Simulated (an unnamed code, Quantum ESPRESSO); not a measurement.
The system is KF, space group Pm-3m.

The structure is cubic, space group Pm-3m (No. 221). Conventional cell: a = 3.081 Å, b = 3.081 Å, c = 3.081 Å, α = 90.00°, β = 90.00°, γ = 90.00°. Nearest to K lie 8 F at 2.67 Å. F has 8 K at 2.67 Å nearest. Farther neighbours and most contacts between anions are not listed.

```yaml
crystal:
  lattice:
    - [3.08137, 0.00000, 0.00000]
    - [0.00000, 3.08137, 0.00000]
    - [0.00000, 0.00000, 3.08137]
  atoms:
    - { symbol: K, position: [0.00000, 0.00000, 0.00000] }
    - { symbol: F, position: [0.50000, 0.50000, 0.50000] }
```

Computed with the unnamed code: DFT LDA, scalar-relativistic, plane waves, PseudoDojo norm-conserving pseudopotentials. Settings: cutoff 1142.88 eV, 8×8×8 k-mesh, fixed occupations.

**Question.** Give the static dielectric tensor (ions relaxed, fixed cell) at this level of theory.

Cubic symmetry reduces a second-rank tensor to one number. Polar modes add to the electronic screening, so the static value lies above ε∞ (2.31 on average), here by 5.74. The static dielectric tensor (ions relaxed, fixed cell) is isotropic, 8.05.

Static dielectric tensor (ions relaxed, fixed cell):

```
8.05 0.00 0.00
0.00 8.05 0.00
0.00 0.00 8.05
```

Cost of the run (unnamed code, DFPT phonons, LDA, KF, 2 atoms, k-mesh 8×8×8, cutoff 1142.9 eV): 40 s of wall time on 2 threads of Arm Neoverse N1, shared host.

[Host names and launcher messages were left out of these logs when they were recorded.]

[Logs are printed without paths, hosts, clocks, repeated set-up lines and the standing remarks that a program may print on its own settings, such as how far it seeks lower states.]

[Hosts, paths, dates, database ids (printed as entryN), source tags and the programs' standing remarks are cut or masked in the printed files.]

[This study's Quantum ESPRESSO runs used version 7.5.]
